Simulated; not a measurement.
## The self-interstitial Sc_i (6-fold void) in MgSc2S4 (Fd-3m) at charge +1

Aim: the structure, spin and electronic states of Sc_i (6-fold void) in MgSc2S4 (Fd-3m) with charge +1. The model is a cell of 56 host atoms with 1 Sc put in.

Calculated with an electronic-structure code; plane-wave PAW DFT, PBEsol; relaxation and single points of a defect supercell at fixed charge in a uniform background.

## (1) The structure

The cell holds 57 atoms: 8 Mg, 17 Sc and 32 S. Cell: a = 10.581 Å, b = 10.581 Å, c = 10.581 Å, α = 90.0°, β = 90.0°, γ = 90.0°. It derives from MgSc2S4 (space group Fd-3m). Nearest the centre at fractional (0.250, 0.250, 0.008): Sc57 at 0.00 Å, S49 at 2.30 Å, S29 at 2.30 Å, S25 at 2.30 Å, S53 at 2.30 Å, Sc21 at 2.34 Å, Sc17 at 2.34 Å, Mg5 at 2.56 Å. The cell carries charge +1.

Known beforehand: the electronic dielectric constant, 6.61, and the static one, 15.67, from a response run on this crystal (DFPT, PBEsol) at that run's own cell.

The cell's shortest repeat is 10.6 Å.

The run is spin-polarised, with the moment locked to 2 μB.

## (2) Relaxing the atoms, PBEsol

Each atom starts 0.05 Å or so off its site in a random direction: a symmetric start keeps its symmetry, and would miss off-centre moves and Jahn–Teller distortions. Forces are taken at one point at (¼, ¼, ¼). The cell holds 1 electron fewer than the neutral one, with a uniform background that keeps it neutral on the whole. The moment is locked at 2 μB to get this spin state; other moments, where tried, are runs of their own.

qp1_M2.relax/input.yaml

```yaml
crystal:
  lattice:
    - [10.58071308, 0.0, 0.0]
    - [0.0, 10.58071308, 0.0]
    - [0.0, 0.0, 10.58071308]
  atoms:
    - { symbol: Mg, position: [0.0, 0.0, 0.0] }
    - { symbol: Mg, position: [0.0, 0.5, 0.5] }
    - { symbol: Mg, position: [0.5, 0.0, 0.5] }
    - { symbol: Mg, position: [0.5, 0.5, 0.0] }
    - { symbol: Mg, position: [0.25, 0.25, 0.25] }
    - { symbol: Mg, position: [0.25, 0.75, 0.75] }
    - { symbol: Mg, position: [0.75, 0.25, 0.75] }
    - { symbol: Mg, position: [0.75, 0.75, 0.25] }
    - { symbol: Sc, position: [0.125, 0.125, 0.625] }
    - { symbol: Sc, position: [0.125, 0.625, 0.125] }
    - { symbol: Sc, position: [0.625, 0.125, 0.125] }
    - { symbol: Sc, position: [0.625, 0.625, 0.625] }
    - { symbol: Sc, position: [0.375, 0.375, 0.625] }
    - { symbol: Sc, position: [0.375, 0.875, 0.125] }
    - { symbol: Sc, position: [0.875, 0.375, 0.125] }
    - { symbol: Sc, position: [0.875, 0.875, 0.625] }
    - { symbol: Sc, position: [0.375, 0.125, 0.875] }
    - { symbol: Sc, position: [0.375, 0.625, 0.375] }
    - { symbol: Sc, position: [0.875, 0.125, 0.375] }
    - { symbol: Sc, position: [0.875, 0.625, 0.875] }
    - { symbol: Sc, position: [0.125, 0.375, 0.875] }
    - { symbol: Sc, position: [0.125, 0.875, 0.375] }
    - { symbol: Sc, position: [0.625, 0.375, 0.375] }
    - { symbol: Sc, position: [0.625, 0.875, 0.875] }
    - { symbol: S, position: [0.38308278, 0.11691722, 0.11691722] }
    - { symbol: S, position: [0.38308278, 0.61691722, 0.61691722] }
    - { symbol: S, position: [0.88308278, 0.11691722, 0.61691722] }
    - { symbol: S, position: [0.88308278, 0.61691722, 0.11691722] }
    - { symbol: S, position: [0.36691722, 0.36691722, 0.86691722] }
    - { symbol: S, position: [0.36691722, 0.86691722, 0.36691722] }
    - { symbol: S, position: [0.86691722, 0.36691722, 0.36691722] }
    - { symbol: S, position: [0.86691722, 0.86691722, 0.86691722] }
    - { symbol: S, position: [0.36691722, 0.13308278, 0.63308278] }
    - { symbol: S, position: [0.36691722, 0.63308278, 0.13308278] }
    - { symbol: S, position: [0.86691722, 0.13308278, 0.13308278] }
    - { symbol: S, position: [0.86691722, 0.63308278, 0.63308278] }
    - { symbol: S, position: [0.11691722, 0.11691722, 0.38308278] }
    - { symbol: S, position: [0.11691722, 0.61691722, 0.88308278] }
    - { symbol: S, position: [0.61691722, 0.11691722, 0.88308278] }
    - { symbol: S, position: [0.61691722, 0.61691722, 0.38308278] }
    - { symbol: S, position: [0.38308278, 0.38308278, 0.38308278] }
    - { symbol: S, position: [0.38308278, 0.88308278, 0.88308278] }
    - { symbol: S, position: [0.88308278, 0.38308278, 0.88308278] }
    - { symbol: S, position: [0.88308278, 0.88308278, 0.38308278] }
    - { symbol: S, position: [0.13308278, 0.36691722, 0.63308278] }
    - { symbol: S, position: [0.13308278, 0.86691722, 0.13308278] }
    - { symbol: S, position: [0.63308278, 0.36691722, 0.13308278] }
    - { symbol: S, position: [0.63308278, 0.86691722, 0.63308278] }
    - { symbol: S, position: [0.13308278, 0.13308278, 0.86691722] }
    - { symbol: S, position: [0.13308278, 0.63308278, 0.36691722] }
    - { symbol: S, position: [0.63308278, 0.13308278, 0.36691722] }
    - { symbol: S, position: [0.63308278, 0.63308278, 0.86691722] }
    - { symbol: S, position: [0.11691722, 0.38308278, 0.11691722] }
    - { symbol: S, position: [0.11691722, 0.88308278, 0.61691722] }
    - { symbol: S, position: [0.61691722, 0.38308278, 0.61691722] }
    - { symbol: S, position: [0.61691722, 0.88308278, 0.11691722] }
  supercell: [1, 1, 1]
  defects: [{ interstitial: { symbol: Sc, position: [0.25, 0.25, 0.007651] } }]
total_charge: 1
basis:
  ecutwfc: 420
  xc_grid: 2
hamiltonian:
  xc: pbesol
kpoints:
  mp_grid: { grid: [1, 1, 1], shift: [0.25, 0.25, 0.25] }
magnetization:
  spin_polarized: true
  initial_magnetization: 2
  spin_locking: { lock_magnetization: hard }
scf:
  occupations: { method: fixed }
  max_iter: 80
output:
  forces: true
  charged_corrections: { epsilon: 6.61, static_epsilon: 15.67 }
relax:
  f_tol: 0.02
  max_steps: 80
  random_displacement: { amplitude: 0.05, seed: 4535 }
checkpoint:
  write: "../qp1_M2.relax.run"
  compress: false
  write_wavefunctions: true
  write_every: 100000
```

On the command line:

```bash
$ dft run input.yaml --threads 4 --pin off --max-ram 14131MiB --backend cpu --events-out ev --progress --plain --runs-dir out
```

Numbers of over 12 decimals in the logs are rounded to 6 here.

The log of the run:

```text
[... repeated set-up lines and file paths are left out, and long positions are rounded to six places ...]
Engine: dft, aarch64-unknown-linux-gnu
Pseudopotentials: kind: paw
Pseudopotential: Mg, paw, valence charge 10, recommended cutoff 420 eV (normal), Mg.paw
Pseudopotential: Sc, paw, valence charge 11, recommended cutoff 420 eV (normal), Sc.paw
Pseudopotential: S, paw, valence charge 6, recommended cutoff 420 eV (normal), S.paw
Functional definition: PBEsol
  exchange = pbesol_x
  correlation = pbesol_c
Crystal: 57 atoms, lattice volume = 1184.527 Å³
Basis set: ecut = 420 eV, 23031 PW (Γ), exchange–correlation on 144×144×144 points (8 copies of the dense FFT grid, shifted against one another)
Bands: 287, of which v1, the nominal top of the filled ones, is band 229 counted from 1 (228 counted from 0)
Symmetry: 1 space group operations
k-points: 1
Non-local potential: Mg, projectors of the file, l = 0: 3, l = 1: 2, l = 2: 1
Non-local potential: Sc, projectors of the file, l = 0: 3, l = 1: 2, l = 2: 3, l = 3: 1
Non-local potential: S, projectors of the file, l = 0: 2, l = 1: 2, l = 2: 2
PAW form: soft (Blöchl's): semilocal exchange-correlation on the pseudo side does not see the compensation charge
PAW frozen core: Mg, regenerated for the run's functional, and the local potential with it (the file was generated under x = pbe(κ = 0.804, μ = 0.219515), c = pbe(β = 0.066725))
PAW frozen core: Sc, regenerated for the run's functional, and the local potential with it (the file was generated under x = pbe(κ = 0.804, μ = 0.219515), c = pbe(β = 0.066725))
PAW frozen core: S, regenerated for the run's functional, and the local potential with it (the file was generated under x = pbe(κ = 0.804, μ = 0.219515), c = pbe(β = 0.066725))
PAW one-centre angular grid: Mg, 110 points (default); XC on 64 Gauss nodes
PAW one-centre angular grid: Sc, 590 points (default); XC on 64 Gauss nodes
PAW one-centre angular grid: S, 110 points (default); XC on 64 Gauss nodes
Initial density: superposition of atomic densities (chi_scale 0.1, normalization cell, long waves kept (reshape's long-wave potential 0.20 eV rms))
Starting moments: Σ|m| = 2 μB on 57 of 57 sites
Initial wavefunctions: pseudopotential atomic-orbital guess
Functional: x = pbesol(κ = 0.804, μ = 0.123457), c = pbesol(β = 0.046)
SCF iter   1: F=—  HF=-79633.891153 eV  |F-HF|=—  |Δ(HF+E_count)|=         —  Δρ=4.17e-2 (↑4.07e-2 ↓4.17e-2)  dr2=3.08e2  dr2_m=4.60e-2  M=2.000 μB ∫|m|=2.010 μB  β_m=0.30  ethr=3.10e-3  ⟨swp⟩=3.0  Hψ=1654  notcnv=0  defer=110
preconditioner: auto → Resta (q_TF=auto, 2.329 Å⁻¹)  ε∞=7.4  [insulator: Δε(μ)=0.025 eV  Ē_g=6.869 eV  n_scr=250 (ndim 8)  ℏωp=17.3 eV  f_vac=0.000  ε∞_Penn≈7.4]
spin=Collinear: Resta preconditioning applied to the charge; magnetization (m = ρ↑ − ρ↓) channel mixes plain (no charge-response kernel on spin).
SCF iter   2: F=—  HF=-79617.242687 eV  |F-HF|=—  |Δ(HF+E_count)|=    1.66e1  Δρ=1.83e-2 (↑1.74e-2 ↓1.83e-2)  dr2=3.13e1  dr2_m=3.83e-2  M=2.000 μB ∫|m|=2.004 μB  β_m=0.29  ethr=3.10e-3  ⟨swp⟩=4.0  Hψ=1058  notcnv=0  defer=107
SCF iter   3: F=—  HF=-79613.670480 eV  |F-HF|=—  |Δ(HF+E_count)|=    3.57e0  Δρ=1.30e-2 (↑1.14e-2 ↓1.30e-2)  dr2=1.27e1  dr2_m=6.28e-2  M=2.000 μB ∫|m|=2.010 μB  β_m=0.60  ethr=3.10e-3  ⟨swp⟩=3.0  Hψ=1048  notcnv=0  defer=106
SCF iter   4: F=—  HF=-79612.103778 eV  |F-HF|=—  |Δ(HF+E_count)|=    1.57e0  Δρ=1.22e-2 (↑1.22e-2 ↓5.52e-3)  dr2=7.45e0  dr2_m=1.87e-1  M=2.000 μB ∫|m|=2.118 μB  β_m=0.56  ethr=2.78e-3  ⟨swp⟩=3.5  Hψ=1318  notcnv=0  defer=109
SCF iter   5: F=—  HF=-79611.325249 eV  |F-HF|=—  |Δ(HF+E_count)|=   7.79e-1  Δρ=4.81e-3 (↑4.81e-3 ↓3.14e-3)  dr2=1.57e0  dr2_m=2.61e-2  M=2.000 μB ∫|m|=2.158 μB  β_m=0.68  ethr=1.63e-3  ⟨swp⟩=3.0  Hψ=686  notcnv=0  defer=108
SCF iter   6: F=—  HF=-79611.193934 eV  |F-HF|=—  |Δ(HF+E_count)|=   1.31e-1  Δρ=1.51e-3 (↑1.33e-3 ↓1.51e-3)  dr2=1.95e-1  dr2_m=4.38e-3  M=2.000 μB ∫|m|=2.151 μB  β_m=0.74  ethr=3.43e-4  ⟨swp⟩=2.5  Hψ=909  notcnv=0  defer=112
SCF iter   7: F=—  HF=-79611.195672 eV  |F-HF|=—  |Δ(HF+E_count)|=   1.74e-3  Δρ=1.27e-3 (↑1.27e-3 ↓6.38e-4)  dr2=5.77e-2  dr2_m=5.12e-3  M=2.000 μB ∫|m|=2.139 μB  β_m=0.79  ethr=4.26e-5  ⟨swp⟩=3.5  Hψ=934  notcnv=0  defer=112
SCF iter   8: F=—  HF=-79611.205602 eV  |F-HF|=—  |Δ(HF+E_count)|=   9.93e-3  Δρ=1.26e-3 (↑1.26e-3 ↓4.18e-4)  dr2=5.55e-2  dr2_m=3.82e-3  M=2.000 μB ∫|m|=2.133 μB  β_m=0.69  ethr=1.26e-5  ⟨swp⟩=4.0  Hψ=913  notcnv=0  defer=112
SCF iter   9: F=—  HF=-79611.204295 eV  |F-HF|=—  |Δ(HF+E_count)|=   1.31e-3  Δρ=4.93e-4 (↑4.93e-4 ↓2.32e-4)  dr2=5.57e-3  dr2_m=7.50e-4  M=2.000 μB ∫|m|=2.130 μB  β_m=0.81  ethr=1.21e-5  ⟨swp⟩=3.5  Hψ=868  notcnv=0  defer=112
SCF iter  10: F=—  HF=-79611.207093 eV  |F-HF|=—  |Δ(HF+E_count)|=   2.80e-3  Δρ=1.80e-4 (↑1.80e-4 ↓6.54e-5)  dr2=6.78e-4  dr2_m=7.94e-5  M=2.000 μB ∫|m|=2.126 μB  β_m=0.90  ethr=1.22e-6  ⟨swp⟩=2.5  Hψ=1031  notcnv=0  defer=112
SCF iter  11: F=—  HF=-79611.207289 eV  |F-HF|=—  |Δ(HF+E_count)|=   1.96e-4  Δρ=1.34e-4 (↑1.34e-4 ↓5.34e-5)  dr2=6.43e-4  dr2_m=3.32e-5  M=2.000 μB ∫|m|=2.125 μB  β_m=0.81  ethr=1.48e-7  ⟨swp⟩=3.0  Hψ=913  notcnv=0  defer=112
SCF iter  12: F=—  HF=-79611.207215 eV  |F-HF|=—  |Δ(HF+E_count)|=   7.39e-5  Δρ=4.30e-5 (↑4.30e-5 ↓1.78e-5)  dr2=5.59e-5  dr2_m=4.25e-6  M=2.000 μB ∫|m|=2.125 μB  β_m=0.84  ethr=1.40e-7  ⟨swp⟩=2.5  Hψ=910  notcnv=0  defer=112
SCF iter  13: F=—  HF=-79611.207217 eV  |F-HF|=—  |Δ(HF+E_count)|=   1.49e-6  Δρ=1.41e-5 (↑1.41e-5 ↓5.47e-6)  dr2=4.32e-6  dr2_m=5.16e-7  M=2.000 μB ∫|m|=2.125 μB  β_m=0.92  ethr=2.18e-9  ⟨swp⟩=3.0  Hψ=2031  notcnv=0
SCF iter  14: F=-79611.207218 eV  HF=-79611.207218 eV  |F-HF|=2.89e-7  |Δ(HF+E_count)|=   1.19e-6  Δρ=4.29e-6 (↑4.29e-6 ↓2.34e-6)  dr2=5.76e-7  dr2_m=3.83e-8  M=2.000 μB ∫|m|=2.125 μB  ethr=9.44e-10  ⟨swp⟩=3.5  Hψ=1470  notcnv=0
SCF 1 converged in 14 iterations: F = -79611.207218 eV  dr2 = 5.76e-7
  greatest PAW one-centre occupation: 1.000 electrons in one spin orbital (limit 2), on the Mg atom at site 4 (counted from 0), in its partial waves of l = 0
relax step   1: F+E_penalty+E_count = -79611.20721787 eV  Δ(F+E_penalty+E_count) = +0.000e0 eV  max|allowed force component| = 3.143e0 eV/Å  Δτ_max = 0.0000 Å  (14 SCF iters, dr2 threshold 1.00e-5 eV, accepted)
[... the SCF cycles and remarks between the steps are left out from here to the last step ...]
relax step   2: F+E_penalty+E_count = -79613.84879537 eV  Δ(F+E_penalty+E_count) = -2.642e0 eV  max|allowed force component| = 2.690e0 eV/Å  Δτ_max = 0.1971 Å  (9 SCF iters, dr2 threshold 1.00e-4 eV, accepted)
[...]
relax step  30: F+E_penalty+E_count = -79616.82234254 eV  Δ(F+E_penalty+E_count) = -2.856e-1 eV  max|allowed force component| = 5.106e-1 eV/Å  Δτ_max = 0.1999 Å  (7 SCF iters, dr2 threshold 1.00e-4 eV, accepted)
relax step  31: F+E_penalty+E_count = -79617.12596104 eV  Δ(F+E_penalty+E_count) = -3.036e-1 eV  max|allowed force component| = 2.095e-1 eV/Å  Δτ_max = 0.2000 Å  (7 SCF iters, dr2 threshold 1.00e-4 eV, accepted)
relax step  32: F+E_penalty+E_count = -79617.20084895 eV  Δ(F+E_penalty+E_count) = -7.489e-2 eV  max|allowed force component| = 4.711e-2 eV/Å  Δτ_max = 0.1522 Å  (8 SCF iters, dr2 threshold 7.39e-6 eV, accepted)
SCF iter   1: F=—  HF=-79617.202976 eV  |F-HF|=—  |Δ(HF+E_count)|=         —  Δρ=3.21e-4 (↑3.21e-4 ↓2.99e-4)  dr2=4.44e-3  dr2_m=1.10e-4  M=2.000 μB ∫|m|=2.143 μB  β_m=0.30  ethr=8.92e-6  ⟨swp⟩=5.0  Hψ=1056  notcnv=0  defer=112
SCF iter   2: F=—  HF=-79617.202526 eV  |F-HF|=—  |Δ(HF+E_count)|=   4.50e-4  Δρ=2.20e-4 (↑2.20e-4 ↓2.13e-4)  dr2=1.89e-3  dr2_m=4.83e-5  M=2.000 μB ∫|m|=2.143 μB  β_m=0.58  ethr=9.69e-7  ⟨swp⟩=1.0  Hψ=614  notcnv=0  defer=110
SCF iter   3: F=—  HF=-79617.202242 eV  |F-HF|=—  |Δ(HF+E_count)|=   2.85e-4  Δρ=7.82e-5 (↑7.82e-5 ↓4.57e-5)  dr2=2.89e-4  dr2_m=8.68e-6  M=2.000 μB ∫|m|=2.143 μB  β_m=0.54  ethr=4.12e-7  ⟨swp⟩=2.0  Hψ=862  notcnv=0  defer=109
SCF iter   4: F=—  HF=-79617.202219 eV  |F-HF|=—  |Δ(HF+E_count)|=   2.21e-5  Δρ=2.37e-5 (↑2.37e-5 ↓1.86e-5)  dr2=2.28e-5  dr2_m=6.48e-7  M=2.000 μB ∫|m|=2.143 μB  β_m=0.68  ethr=6.31e-8  ⟨swp⟩=2.0  Hψ=861  notcnv=0  defer=106
SCF iter   5: F=—  HF=-79617.203178 eV  |F-HF|=—  |Δ(HF+E_count)|=   9.59e-4  Δρ=1.24e-5 (↑1.24e-5 ↓7.10e-6)  dr2=8.81e-6  dr2_m=1.74e-7  M=2.000 μB ∫|m|=2.143 μB  β_m=0.63  ethr=4.98e-9  ⟨swp⟩=2.0  Hψ=903  notcnv=0  defer=106
SCF iter   6: F=—  HF=-79617.203178 eV  |F-HF|=—  |Δ(HF+E_count)|=   4.03e-7  Δρ=3.84e-6 (↑3.84e-6 ↓2.99e-6)  dr2=1.07e-6  dr2_m=1.30e-8  M=2.000 μB ∫|m|=2.143 μB  β_m=0.70  ethr=1.92e-9  ⟨swp⟩=2.0  Hψ=902  notcnv=0  defer=106
SCF iter   7: F=—  HF=-79617.203178 eV  |F-HF|=—  |Δ(HF+E_count)|=   1.39e-7  Δρ=2.00e-6 (↑2.00e-6 ↓1.33e-6)  dr2=2.27e-7  dr2_m=5.28e-9  M=2.000 μB ∫|m|=2.143 μB  β_m=0.71  ethr=2.33e-10  ⟨swp⟩=2.0  Hψ=815  notcnv=0  defer=106
iter 8 did not close the SCF: its close was put off for a magnetic moment that had not settled (scf_convergence_deferred on its scf_iter line)
SCF iter   8: F=-79617.203178 eV  HF=-79617.203178 eV  |F-HF|=1.31e-8  |Δ(HF+E_count)|=   2.82e-8  Δρ=8.19e-7 (↑8.19e-7 ↓5.74e-7)  dr2=4.57e-8  dr2_m=6.47e-10  M=2.000 μB ∫|m|=2.143 μB  β_m=0.73  ethr=2.18e-11  ⟨swp⟩=3.5  Hψ=1450  notcnv=0
SCF iter   9: F=-79617.203178 eV  HF=-79617.203178 eV  |F-HF|=1.09e-9  |Δ(HF+E_count)|=   9.09e-9  Δρ=3.64e-7 (↑3.64e-7 ↓2.49e-7)  dr2=7.74e-9  dr2_m=1.82e-10  M=2.000 μB ∫|m|=2.143 μB  ethr=9.97e-12  ⟨swp⟩=1.0  Hψ=1320  notcnv=0
SCF 33 converged in 9 iterations: F = -79617.203178 eV  dr2 = 7.74e-9
relax step  33: F+E_penalty+E_count = -79617.20317816 eV  Δ(F+E_penalty+E_count) = -2.329e-3 eV  max|allowed force component| = 1.873e-2 eV/Å  Δτ_max = 0.0140 Å  (9 SCF iters, accepted)
NSCF: frozen V_eff on 1 k-points
the band table was solved once a step of the walk had ended and its energy, with any forces and stress, was formed, with the checks that follow a solve (2449 applications of the Hamiltonian). They found nothing against the state; [...]
SCF converged after 9 iterations
Stability checked in part: among states of this total moment the steps that led to this state did not find it unstable. No probe was made; neither looks for a lower state of another moment (fixed_total_moment; see scf.lower_state_search)
Magnetization: 2.0000 μB (230.0000 up, 228.0000 down)
Absolute magnetization: 2.1439 μB (∫|ρ↑−ρ↓|, with the PAW one-centre terms)
Spin contamination: 0.0027 ħ² per cell (⟨S²⟩ above its minimum at these occupations)
Per-site moments (μB) at R_I (Å): [(0.00581535, 1.006449), (0.00239658, 0.952852), (0.00407455, 1.006102), [... 54 left out ...]
Free energy (F): -79617.203178 eV
Harris-Foulkes:  -79617.203178 eV  (|F-HF|=1.09e-9)
Internal energy: -79617.203178 eV  (E = F + TS)
E sigma→0 (E₀):  -79617.203178 eV
Fermi energy:    7.925754 (↑ 7.925754, ↓ 6.075574) eV
--- Per-component energies (eV) ---
  E_band       = -5898.895429
  E_kinetic    = 8493.820770
  E_local      = -34127.165325  (includes V_loc(G=0)·N_el)
  E_nonlocal   = 3058.302183
  E_hartree    = 12158.674481
  E_xc         = -5094.357505
  E_vxc        = -5321.347293  (∫ρ·V_xc dr)
  E_paw        = -36773.165985  (= ΣΔE_a)
  E_vpaw       = -2319.853994  (= ΣTr[D̂ρ^β])
  E_aug_tail   = 0.000203  (compensation charges beyond the density's cutoff)
  E_ewald      = -27337.958701
  E_core_change = 4.646701  (= ΣΔE_core)
  E_smearing   = -0.000000  (= −TS)
  E_closure    = -0.000000  (closes the sum)
  E_deformation_potential = 13.851347  (in the stress; not in F)
  Σ components = -79617.203178   (vs F -79617.203178, Δ=0.00e0)
--- Forces (eV/Å), atoms counted from 1 ---
  atom   1  Mg    -0.00166549    -0.00221406     0.00279982
  atom   2  Mg    -0.00854573     0.01137706     0.01233045
  [... 1 atom left out ...]
  atom   4  Mg    -0.00346991    -0.00421820    -0.00531497
  atom   5  Mg     0.00082812    -0.01536813    -0.00231996
  [... 11 atoms left out ...]
  atom  17  Sc     0.00385790    -0.00100501    -0.01163801
  [... 3 atoms left out ...]
  atom  21  Sc     0.00085903     0.00631586    -0.00374507
  [... 3 atoms left out ...]
  atom  25  S     -0.00658575    -0.01145596     0.00146865
  [... 3 atoms left out ...]
  atom  29  S     -0.00003583    -0.00008570     0.00220562
  [... 19 atoms left out ...]
  atom  49  S     -0.00454267    -0.00427973     0.00409022
  [... 3 atoms left out ...]
  atom  53  S      0.00262158    -0.00320773     0.00103096
  [... 3 atoms left out ...]
  atom  57  Sc     0.01847944     0.01742692    -0.00874489
  max |Σ_I F_I| component: 3.65e-5 eV/Å
--- Charged-cell corrections in eV (Makov–Payne, q = +1.000 e, ε = 15.670) ---
  F (periodic)     = -79617.203178  (uncorrected; the corrections below are reported, never added to it)
  E_corr1          = +0.123209  (monopole, q²α_M/2εL)
  F Makov-Payne    = -79617.079969  (F + E_corr1; no measured alignment; for a localised charge, not one spread in a band: unchecked)
  no potential alignment in this run, which stands beside a crystal: run the host's input off dft write-host-input, and read the two finished runs by dft place-levels (neither reads a slab, a wire or a sheet, whose cell leaves a vacuum)
--- Band table (eV) ---
  k-point 0 ↑: bands = ["-68.7084", "-68.2745", "-68.1889", "-68.0694", [... 279 left out ...] "10.2816", "10.3200", "10.3500", "10.3733"]
  k-point 0 ↓: bands = ["-68.7077", "-68.2712", "-68.1876", "-68.0672", [... 279 left out ...] "10.3129", "10.3523", "10.3792", "10.4164"]
--- Relaxed structure (33 steps of the walk, 33 accepted, 0 SCFs on fresh bases) ---
  F+E_penalty+E_count = -79617.20317816 eV   max|allowed force component| = 1.873e-2 eV/Å
  atoms:
    - { symbol: Mg, position: [0.003405, -0.001243, -5.3112250868393525e-5] }
    - { symbol: Mg, position: [-0.015350, 0.509392, 0.510762] }
    [... 1 atom left out ...]
    - { symbol: Mg, position: [0.518732, 0.514379, -0.022213] }
    - { symbol: Mg, position: [0.139185, 0.336852, 0.356003] }
    [... 11 atoms left out ...]
    - { symbol: Sc, position: [0.374275, 0.117070, 0.874187] }
    [... 3 atoms left out ...]
    - { symbol: Sc, position: [0.122334, 0.369192, 0.868991] }
    [... 3 atoms left out ...]
    - { symbol: S, position: [0.376026, 0.111970, 0.119747] }
    [... 3 atoms left out ...]
    - { symbol: S, position: [0.368187, 0.363330, 0.878334] }
    [... 19 atoms left out ...]
    - { symbol: S, position: [0.132565, 0.130070, 0.861204] }
    [... 3 atoms left out ...]
    - { symbol: S, position: [0.120131, 0.368877, 0.117753] }
    [... 3 atoms left out ...]
    - { symbol: Sc, position: [0.361816, 0.347448, 0.132515] }
```

Wall time 20 min (4 threads of Arm Neoverse V1, shared host); peak memory 3.5 GiB; 77 min of CPU time.

Relaxation path (22 of 33):

```csv
step,energy less that of the first step (eV),largest force component (eV/Å)
1,0.0000,3.1435
3,-3.5076,0.7957
4,-3.7201,0.5276
6,-3.8544,0.1194
7,-3.8654,0.1261
9,-3.8750,0.0412
10,-3.8765,0.0344
12,-3.8801,0.0213
13,-3.8811,0.0231
15,-3.9223,0.1646
16,-3.9936,0.1971
18,-4.1792,0.2227
19,-4.2605,0.3279
21,-4.4000,0.3529
22,-4.4942,0.1210
24,-4.5535,0.1594
25,-4.6311,0.3177
27,-4.8678,0.5494
28,-5.0630,0.6238
30,-5.6151,0.5106
31,-5.9187,0.2095
33,-5.9960,0.0187
```

The atoms that moved most (Å, from the sites as typed, ahead of the random displacement, the mean shift of all atoms taken out):

```csv
atom,dx,dy,dz,length
Sc57,1.185,1.040,1.321,2.057
Mg5,-1.170,0.928,1.122,1.868
Mg4,0.200,0.161,-0.235,0.348
S34,0.010,-0.242,-0.060,0.249
Mg2,-0.160,0.108,0.114,0.225
S50,-0.009,-0.212,-0.036,0.215
S52,0.095,0.101,-0.138,0.195
S45,-0.001,-0.038,-0.182,0.186
```

The largest force component ends at 0.0187 eV/Å, within the tolerance of 0.02 eV/Å. The energy fell by 6.00 eV, counted from the randomly displaced start.

Neighbours of Sc57 at the end:

```csv
atom,distance (Å)
S25,2.500
S53,2.572
S41,2.578
S29,2.696
S47,2.709
S34,2.773
Mg4,2.925
Mg5,3.340
```

[end of part 1 of 2]

[Logs are printed without paths, hosts, clocks, repeated set-up lines and the standing remarks that a program may print on its own settings, such as how far it seeks lower states.]

[Hosts, paths, dates, database ids (printed as entryN), source tags and the programs' standing remarks are cut or masked in the printed files.]

[A defect's name tells the site on which it was built; relaxed atoms can leave that site.]

[For some hosts the program warned that the k-mesh of the response run may be too coarse for force constants and the static dielectric constant; such warnings are not shown here.]
